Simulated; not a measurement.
# ZrBrN (layers cut from the bulk crystal): converging the G0W0 gap

Aim: see how the G0W0 gap of ZrBrN (layers cut from the bulk crystal) on PBE moves with empty bands and screening cutoff, and what each rung costs.

Main program and level: unnamed code; G0W0 on PBE, plane waves, PAW.

## (1) The structure

The cell holds 12 atoms: 4 Br, 4 Zr and 4 N. Its edges and angles: a = 3.635 Å, b = 3.635 Å, c = 55.800 Å, α = 90.0°, β = 90.0°, γ = 120.0°. It derives from ZrBrN. Regions: layer 1, 6 atoms (2 Br, 2 Zr and 2 N); layer 2, 6 atoms (2 Br, 2 Zr and 2 N). Vacuum lies along c.

Coordinates:

```xyz
12
Lattice="3.6347 0.0000 0.0000 -1.8174 3.1478 0.0000 0.0000 0.0000 55.8000" Properties=species:S:1:pos:R:3
Br    1.4955    1.2351   19.7397
Zr    3.3128    0.1858   21.7240
N    -0.3219    2.2843   22.1561
N     3.3128    0.1858   23.8894
Zr   -0.3219    2.2843   24.3213
Br    1.4955    1.2351   26.2988
Br    3.3128    0.1858   29.5012
Zr   -0.3219    2.2843   31.4787
N     1.4955    1.2351   31.9106
N    -0.3219    2.2843   33.6439
Zr    1.4955    1.2351   34.0760
Br    3.3128    0.1858   36.0603
```

The structure was relaxed with PBE-D3(BJ). The runs that relaxed it are not among those shown. The default PAW set here is soft_2. Its files were made with PBE. The Coulomb interaction is cut off across the vacuum.

## (2) 181 empty bands, screening to 25 eV

G0W0 replaces the xc potential by the self-energy, built once from these orbitals. Only a window of levels is corrected, while the sums run over the empty bands that the input names.

Contents of input.yaml:

```yaml
crystal:
  lattice:
    - [3.6347174563, 1.0e-10, 0.0]
    - [-1.8173587282, 3.1477576527, 0.0]
    - [0.0, 0.0, 55.8]
  atoms:
    - { symbol: Br, position: [0.6076301933, 0.3923698067, 0.3537581627] }
    - { symbol: Zr, position: [0.9409635267, 0.0590364733, 0.3893191764] }
    - { symbol: "N", position: [0.27429686, 0.72570314, 0.3970619438] }
    - { symbol: "N", position: [0.9409635267, 0.0590364733, 0.4281255947] }
    - { symbol: Zr, position: [0.27429686, 0.72570314, 0.4358653551] }
    - { symbol: Br, position: [0.6076301933, 0.3923698067, 0.471304334] }
    - { symbol: Br, position: [0.9409635267, 0.0590364733, 0.528695666] }
    - { symbol: Zr, position: [0.27429686, 0.72570314, 0.5641346449] }
    - { symbol: "N", position: [0.6076301933, 0.3923698067, 0.5718744053] }
    - { symbol: "N", position: [0.27429686, 0.72570314, 0.6029380562] }
    - { symbol: Zr, position: [0.6076301933, 0.3923698067, 0.6106808236] }
    - { symbol: Br, position: [0.9409635267, 0.0590364733, 0.6462418373] }
  periodic: [true, true, false]
kpoints:
  mp_grid: { grid: [6, 6, 1] }
hamiltonian:
  xc: pbe
scf:
  occupations: { method: fixed }
gw:
  n_empty_bands: 181
  ecut_chi: 25
  qp_bands: [v4, c4]
  qp_kpoints: band_edges
  screening: { model: contour_deformation }
```

Launch:

```sh
dft run input.yaml --threads 4 --pin off --max-ram 17510MiB --backend cpu --events-out ev --progress --plain --runs-dir out
```

Numbers of over 12 decimals in the logs are rounded to 6 here.

Log:

```text
Engine: dft, aarch64-unknown-linux-gnu
Pseudopotentials: kind: paw
Pseudopotential: Br, paw, valence charge 7, recommended cutoff 420 eV (normal), Br.paw
Pseudopotential: Zr, paw, valence charge 12, recommended cutoff 420 eV (normal), Zr.paw
Pseudopotential: N, paw, valence charge 5, recommended cutoff 420 eV (normal), N.paw
Functional definition: PBE
  parameter kappa = 0.804
  parameter beta = 0.066725
  exchange = pbe_x(kappa = kappa, mu = beta*pi^2/3)
  correlation = pbe_c(beta = beta)
Crystal: 12 atoms, lattice volume = 638.420 Å³
Basis set: ecut = 420 eV, 12295 PW (Γ)
Bands: 60, of which v1, the nominal top of the filled ones, is band 48 counted from 1 (47 counted from 0)
Symmetry: 12 space group operations
Space group: P-3m1 (ITA 164), of the structure as read, at distance tolerance 8.6e-5 Å
k-points: 7 of 36
Non-local potential: Br, projectors of the file, l = 0: 2, l = 1: 2, l = 2: 2
Non-local potential: Zr, projectors of the file, l = 0: 3, l = 1: 2, l = 2: 2, l = 3: 2
Non-local potential: N, projectors of the file, l = 0: 2, l = 1: 2, l = 2: 1
PAW form: soft (Blöchl's): semilocal exchange-correlation on the pseudo side does not see the compensation charge
PAW one-centre angular grid: Br, 110 points (default); XC on 64 Gauss nodes
PAW one-centre angular grid: Zr, 590 points (default); XC on 64 Gauss nodes
PAW one-centre angular grid: N, 110 points (default); XC on 64 Gauss nodes
Initial density: superposition of atomic densities (neutral atoms: chi_scale 0, normalization atom), corrected by the library's trained network
Initial wavefunctions: pseudopotential atomic-orbital guess
Functional: x = pbe(κ = 0.804, μ = 0.219515), c = pbe(β = 0.066725)
SCF iter   1: F=—  HF=-29423.832514 eV  |F-HF|=—  |Δ(HF+E_count)|=         —  Δρ=1.82e-3  dr2=3.94e-2  ethr=1.77e-3  ⟨swp⟩=7.1  Hψ=2083  notcnv=0  defer=64
preconditioner: auto → Resta (q_TF=auto, 1.990 Å⁻¹)  ε∞=2.6  [insulator: Δε(μ)=1.537 eV  Ē_g=9.181 eV  n_scr=34 (ndim 8)  ℏωp=11.8 eV  f_vac=0.645  ε∞_Penn≈2.6  vacuum switching on, ρ_ref=6.1e-3 e/Å³]
SCF iter   2: F=—  HF=-29423.839353 eV  |F-HF|=—  |Δ(HF+E_count)|=   6.84e-3  Δρ=1.11e-3  dr2=1.51e-2  ethr=4.10e-5  ⟨swp⟩=4.3  Hψ=1160  notcnv=0  defer=68
SCF iter   3: F=—  HF=-29423.839026 eV  |F-HF|=—  |Δ(HF+E_count)|=   3.27e-4  Δρ=6.34e-4  dr2=1.41e-3  ethr=1.58e-5  ⟨swp⟩=3.4  Hψ=705  notcnv=0  defer=70
SCF iter   4: F=—  HF=-29423.841257 eV  |F-HF|=—  |Δ(HF+E_count)|=   2.23e-3  Δρ=2.18e-4  dr2=3.02e-4  ethr=1.47e-6  ⟨swp⟩=3.6  Hψ=954  notcnv=0  defer=70
SCF iter   5: F=—  HF=-29423.841444 eV  |F-HF|=—  |Δ(HF+E_count)|=   1.87e-4  Δρ=7.09e-5  dr2=3.36e-5  ethr=3.14e-7  ⟨swp⟩=2.9  Hψ=712  notcnv=0  defer=70
SCF iter   6: F=—  HF=-29423.841451 eV  |F-HF|=—  |Δ(HF+E_count)|=   6.63e-6  Δρ=2.16e-5  dr2=3.95e-6  ethr=3.50e-8  ⟨swp⟩=3.6  Hψ=891  notcnv=0  defer=66
SCF iter   7: F=—  HF=-29423.841454 eV  |F-HF|=—  |Δ(HF+E_count)|=   3.36e-6  Δρ=9.42e-6  dr2=8.31e-7  ethr=4.11e-9  ⟨swp⟩=2.9  Hψ=778  notcnv=0  defer=66
SCF iter   8: F=—  HF=-29423.841454 eV  |F-HF|=—  |Δ(HF+E_count)|=   4.27e-7  Δρ=4.62e-6  dr2=1.60e-7  ethr=8.66e-10  ⟨swp⟩=3.4  Hψ=800  notcnv=0  defer=66
SCF iter   9: F=-29423.841455 eV  HF=-29423.841455 eV  |F-HF|=1.21e-9  |Δ(HF+E_count)|=   9.89e-8  Δρ=1.52e-6  dr2=2.06e-8  ethr=1.04e-10  ⟨swp⟩=20.7  Hψ=2202  notcnv=0
SCF 1 converged in 9 iterations: F = -29423.841455 eV  dr2 = 2.06e-8
  greatest PAW one-centre occupation: 0.995 electrons in one spin orbital (limit 2), on the Zr atom at site 7 (counted from 0), in its partial waves of l = 0
NSCF: frozen V_eff on 7 k-points
G₀W₀ screening: q 1/7
[... further progress lines ...]
SCF converged after 9 iterations
Free energy (F): -29423.841455 eV
Harris-Foulkes:  -29423.841455 eV  (|F-HF|=1.21e-9)
Internal energy: -29423.841455 eV  (E = F + TS)
E sigma→0 (E₀):  -29423.841455 eV
Fermi energy:    -6.172734 eV
--- Per-component energies (eV) ---
  E_band       = -1954.277152
  E_kinetic    = 2399.056881
  E_local      = -577763.593426  (includes V_loc(G=0)·N_el)
  E_nonlocal   = 773.869643
  E_hartree    = 287284.698635
  E_xc         = -1952.956976
  E_vxc        = -1493.993324  (∫ρ·V_xc dr)
  E_paw        = -21307.864840  (= ΣΔE_a)
  E_vpaw       = -438.998025  (= ΣTr[D̂ρ^β])
  E_aug_tail   = 0.000496  (compensation charges beyond the density's cutoff)
  E_ewald      = 281142.948133
  E_smearing   = -0.000000  (= −TS)
  E_closure    = -0.000000  (closes the sum)
  Σ components = -29423.841455   (vs F -29423.841455, Δ=0.00e0)
--- Band table (eV; the first three rows and the last of 7) ---
  k-point 0: bands = [... 44 lower, -6.7748, -6.7748, -6.3876, -6.1727, -3.5839, -3.5839, -3.5821, -3.5821, ... 8 higher]
  k-point 1: bands = [... 44 lower, -7.0349, -6.9794, -6.4426, -6.4038, -3.3983, -3.3888, -3.3077, -3.2580, ... 8 higher]
  k-point 2: bands = [... 44 lower, -7.3938, -7.3360, -6.9638, -6.8934, -3.1206, -3.0961, -2.8518, -2.7597, ... 8 higher]
  k-point 6: bands = [... 44 lower, -7.7348, -7.7348, -6.6590, -6.6590, -4.6134, -4.6134, -3.5065, -3.5065, ... 8 higher]
--- G₀W₀: contour deformation, 6 samples at zero and on the imaginary axis and 2 off it, 36 q-points, 181 empty bands' worth ---
  eigenvalues of the whole cell's RPA ε∞ on this k-mesh (on a slab, of 1 + 4πα/V) = 1.2752, 2.9435, 2.9435; static W/v taken at q = 0 is 0.451905
  bands read: the sum over 229 bands ends inside a degenerate multiplet in 2 slots, whose members it reads at an even weight; the widest, k=0: bands 229 to 230 (counted from 1) at 1/2 each
  gw.qp_kpoints: band_edges: 6 of 7 stored k-points solved, in 1 pass; an edge of the gap read off the rows below is read off those points alone
    valence top: of the k-points left out ik 4 came nearest to being solved in a further pass, in band 48 (counted from 1, as in the quasiparticle table): it holds the edge there only if its correction is more favourable than any solved in that band by at least 0.431 eV; those differ by 0.221 eV
    conduction bottom: of the k-points left out ik 4 came nearest to being solved in a further pass, in band 49 (counted from 1, as in the quasiparticle table): it holds the edge there only if its correction is more favourable than any solved in that band by at least 1.206 eV; those differ by 0.250 eV
    ik  band        ε_KS         Σx   Σc(E_QP)       V_xc       Z   E_QP_lin       E_QP  E_QP is
     0    45     -6.7748   -20.3520     2.9321   -17.0486  0.7892    -7.1483    -7.1461  root
     0    46     -6.7748   -20.3520     2.9321   -17.0486  0.7892    -7.1483    -7.1461  root
     0    47     -6.3876   -20.1545     2.9515   -17.3637  0.7806    -6.2272    -6.2269  root
     0    48     -6.1727   -20.3786     2.9102   -17.6490  0.7841    -5.9925    -5.9921  root
     0    49     -3.5839   -10.5522    -4.3701   -16.5289  0.7864    -1.9259    -1.9772  root
     0    50     -3.5839   -10.5522    -4.3701   -16.5289  0.7864    -1.9259    -1.9772  root
     0    51     -3.5821   -10.5535    -4.3697   -16.5296  0.7864    -1.9243    -1.9756  root
     0    52     -3.5821   -10.5535    -4.3697   -16.5296  0.7864    -1.9243    -1.9756  root
     1    45     -7.0349   -20.0996     2.9339   -16.7887  0.7843    -7.4143    -7.4119  root
     1    46     -6.9794   -20.1659     2.9337   -16.8805  0.7865    -7.3331    -7.3311  root
     1    47     -6.4426   -20.2551     2.8939   -17.4535  0.7819    -6.3505    -6.3503  root
     1    48     -6.4038   -20.2654     2.8788   -17.4906  0.7826    -6.2999    -6.2997  root
     1    49     -3.3983   -11.0229    -4.2546   -16.8792  0.7851    -1.7441    -1.7966  root
     1    50     -3.3888   -11.0457    -4.2526   -16.9009  0.7850    -1.7335    -1.7861  root
     1    51     -3.3077   -10.8577    -4.0464   -16.4317  0.7884    -1.7342    -1.7802  root
     1    52     -3.2580   -11.0257    -4.0365   -16.6060  0.7870    -1.6663    -1.7142  root
     2    45     -7.3938   -20.2046     3.0833   -16.9001  0.7767    -7.6159    -7.6150  root
     2    46     -7.3360   -20.2195     3.0614   -16.9384  0.7789    -7.5565    -7.5557  root
     2    47     -6.9638   -20.2662     3.0898   -17.2162  0.7765    -6.9240    -6.9240  root
     2    48     -6.8934   -20.4152     3.1124   -17.3619  0.7769    -6.8343    -6.8343  root
     2    49     -3.1206   -11.3149    -4.2857   -17.2286  0.7820    -1.4329    -1.4926  root
     2    50     -3.0961   -11.3743    -4.2903   -17.2977  0.7814    -1.4023    -1.4629  root
     2    51     -2.8518   -11.0804    -4.0141   -16.6193  0.7847    -1.2770    -1.3269  root
     2    52     -2.7597   -11.2732    -4.0413   -16.8625  0.7815    -1.1568    -1.2117  root
[...]
6    45     -7.7348   -20.3717     3.3741   -16.9425  0.7669    -7.7899    -7.7898  root
     6    46     -7.7348   -20.3717     3.3741   -16.9425  0.7669    -7.7899    -7.7898  root
     6    47     -6.6590   -21.5295     3.3395   -18.4702  0.7766    -6.3799    -6.3788  root
     6    48     -6.6590   -21.5295     3.3395   -18.4702  0.7766    -6.3799    -6.3788  root
     6    49     -4.6134   -11.3109    -3.3605   -16.0492  0.7990    -3.2065    -3.2356  root
     6    50     -4.6134   -11.3109    -3.3605   -16.0492  0.7990    -3.2065    -3.2356  root
     6    51     -3.5065   -10.4854    -4.1430   -16.1379  0.7906    -1.9526    -1.9971  root
     6    52     -3.5065   -10.4854    -4.1430   -16.1379  0.7906    -1.9526    -1.9971  root
```

Elapsed: 3 min, on 4 threads of Arm Neoverse V1, shared host; peak memory 2.2 GiB.

Numbers from this step:

* bands summed: 229
* plane waves in the screening matrix: 219
* q-points in the mesh: 36
* G0W0 gap on the mesh: 2.757 eV
* k of the valence top: 0, 0, 0
* k of the conduction bottom: 0.3333, 0.3333, 0
* starting gap on the mesh: 1.559 eV
* Z at the valence top: 0.7841
* Z at the conduction bottom: 0.7990
* least direct G0W0 gap on the computed points: 3.143 eV

The gap on the mesh goes from 1.56 eV to 2.76 eV, a correction of +1.20 eV. Between the two edge states, bare exchange in place of the xc potential would open the gap by 7.47 eV, and correlation takes back 6.27 eV.

## (3) 437 empty bands, screening to 45 eV

Bands and screening cutoff are moved together, since each hides the error of the other.

input.yaml, as its differences from that of step 2:

```diff
@@ -25,5 +25,6 @@
   occupations: { method: fixed }
+  convergence: { dr2_threshold: 1.0e-10 }
 gw:
-  n_empty_bands: 181
-  ecut_chi: 25
+  n_empty_bands: 437
+  ecut_chi: 45.0
   qp_bands: [v4, c4]
```

Log:

```text
[...]
Crystal: 12 atoms, lattice volume = 638.420 Å³
Basis set: ecut = 420 eV, 12295 PW (Γ)
Bands: 60, of which v1, the nominal top of the filled ones, is band 48 counted from 1 (47 counted from 0)
Symmetry: 12 space group operations
[...]
k-points: 7 of 36
[...]
SCF iter   1: F=—  HF=-29423.832514 eV  |F-HF|=—  |Δ(HF+E_count)|=         —  Δρ=1.82e-3  dr2=3.94e-2  ethr=1.77e-3  ⟨swp⟩=7.1  Hψ=2083  notcnv=0  defer=64
[...]
SCF iter  12: F=-29423.841455 eV  HF=-29423.841455 eV  |F-HF|=4.07e-10  |Δ(HF+E_count)|=  8.73e-11  Δρ=3.75e-8  dr2=2.97e-11  ethr=1.00e-12  ⟨swp⟩=20.9  Hψ=2212  notcnv=0
SCF 1 converged in 12 iterations: F = -29423.841455 eV  dr2 = 2.97e-11
[...]
NSCF: frozen V_eff on 7 k-points
G₀W₀ screening: q 1/7
[... further progress lines ...]
SCF converged after 12 iterations
Free energy (F): -29423.841455 eV
[...]
Internal energy: -29423.841455 eV  (E = F + TS)
E sigma→0 (E₀):  -29423.841455 eV
Fermi energy:    -6.172582 eV
[...]
--- Band table (eV; the first three rows and the last of 7) ---
  k-point 0: bands = [... 44 lower, -6.7746, -6.7746, -6.3875, -6.1726, -3.5837, -3.5837, -3.5819, -3.5819, ... 8 higher]
  k-point 1: bands = [... 44 lower, -7.0348, -6.9793, -6.4425, -6.4037, -3.3982, -3.3886, -3.3076, -3.2579, ... 8 higher]
  k-point 2: bands = [... 44 lower, -7.3936, -7.3359, -6.9636, -6.8932, -3.1205, -3.0959, -2.8516, -2.7596, ... 8 higher]
  k-point 6: bands = [... 44 lower, -7.7347, -7.7347, -6.6588, -6.6588, -4.6132, -4.6132, -3.5064, -3.5064, ... 8 higher]
[...]
0    45     -6.7746   -20.3520     2.7331   -17.0486  0.7799    -7.3501    -7.3449  root
     0    46     -6.7746   -20.3520     2.7331   -17.0486  0.7799    -7.3501    -7.3449  root
     0    47     -6.3875   -20.1545     2.8247   -17.3637  0.7658    -6.3535    -6.3535  root
     0    48     -6.1726   -20.3786     2.7709   -17.6490  0.7692    -6.1312    -6.1312  root
     0    49     -3.5837   -10.5522    -4.7763   -16.5289  0.7792    -2.3569    -2.3833  root
     0    50     -3.5837   -10.5522    -4.7763   -16.5289  0.7792    -2.3569    -2.3833  root
     0    51     -3.5819   -10.5535    -4.7759   -16.5296  0.7792    -2.3553    -2.3817  root
     0    52     -3.5819   -10.5535    -4.7759   -16.5296  0.7792    -2.3553    -2.3817  root
[...]
6    49     -4.6132   -11.3109    -3.6645   -16.0492  0.7906    -3.5237    -3.5395  root
     6    50     -4.6132   -11.3109    -3.6645   -16.0492  0.7906    -3.5237    -3.5395  root
     6    51     -3.5064   -10.4854    -4.5277   -16.1379  0.7832    -2.3591    -2.3817  root
     6    52     -3.5064   -10.4854    -4.5277   -16.1379  0.7832    -2.3591    -2.3817  root
```

Run time: 7.3 min. Hardware: 4 threads; peak memory 4.6 GiB; 29 min of CPU time.

Numbers from this step:

```
bands summed                                 : 485
plane waves in the screening matrix          : 355
q-points in the mesh                         : 36
G0W0 gap on the mesh                         : 2.592 eV
k of the valence top                         : 0, 0, 0
k of the conduction bottom                   : 0.3333, 0.3333, 0
starting gap on the mesh                     : 1.559 eV
Z at the valence top                         : 0.7692
Z at the conduction bottom                   : 0.7906
least direct G0W0 gap on the computed points : 2.954 eV
```

Against the run with 6×6×1 mesh, 181 empty bands, screening to 25 eV, the gap moves by −0.16 eV.

## (4) Side by side

Times are wall times on 4 threads of Arm Neoverse V1, shared host, good to a factor of about two.

```tsv
mesh	files	frequency	bands summed	cutoff (eV)	start (eV)	G0W0 (eV)	time	host memory (GiB)
6×6×1	default PAW	contour deformation	229	25	1.559	2.757	3 min	2.2
6×6×1	default PAW	contour deformation	485	45	1.559	2.592	7.3 min	4.6
```

The parts of the quasiparticle energy at the two band edges (eV; QP = start + Σx + Σc − Vxc):

```tsv
run	edge	start	Σx	Σc	Vxc	Z	QP
229 bands	valence top	-6.17	-20.38	2.91	-17.65	0.78	-5.99
229 bands	conduction bottom	-4.61	-11.31	-3.36	-16.05	0.80	-3.24
485 bands	valence top	-6.17	-20.38	2.77	-17.65	0.77	-6.13
485 bands	conduction bottom	-4.61	-11.31	-3.66	-16.05	0.79	-3.54
```

## (5) What came out

```json
{
 "229 bands, 25 eV": "2.757 eV",
 "485 bands, 45 eV": "2.592 eV",
 "estimated limit in bands and cutoff": "2.44 eV",
 "mesh and start": "6×6×1, PBE"
}
```

What this shows: A line in one over the bands through the two rungs gives 2.44 eV, −0.15 eV from the top rung; with two points alone it is an unchecked estimate. The rungs stand 0.31 eV (229 bands) and 0.15 eV (485 bands) from it. From 229 to 485 bands the gap moves by −0.16 eV while the time grows 2.4-fold. Σc changes by −0.14 eV at the valence top and −0.30 eV at the conduction bottom, so the conduction edge carries most of the change. The mesh in the plane is coarse for a sheet; gap and any exciton binding can still move on denser ones. The many-body steps are scalar-relativistic: spin-orbit coupling is not in them.

[Paths, hosts, dates, memory and timing lines, banners, echoed tables and standing remarks are left out of the program output.]

[Logs are printed without paths, hosts, clocks, repeated set-up lines and the standing remarks that a program may print on its own settings, such as how far it seeks lower states.]

[Runs of the session that timed out or met a known fault of the program may be left out.]

[Cells called generated may have been cut or substituted from an entry of the Crystallography Open Database or the Materials Project.]

[Hosts, paths, dates, database ids (printed as entryN), source tags and the programs' standing remarks are cut or masked in the printed files.]
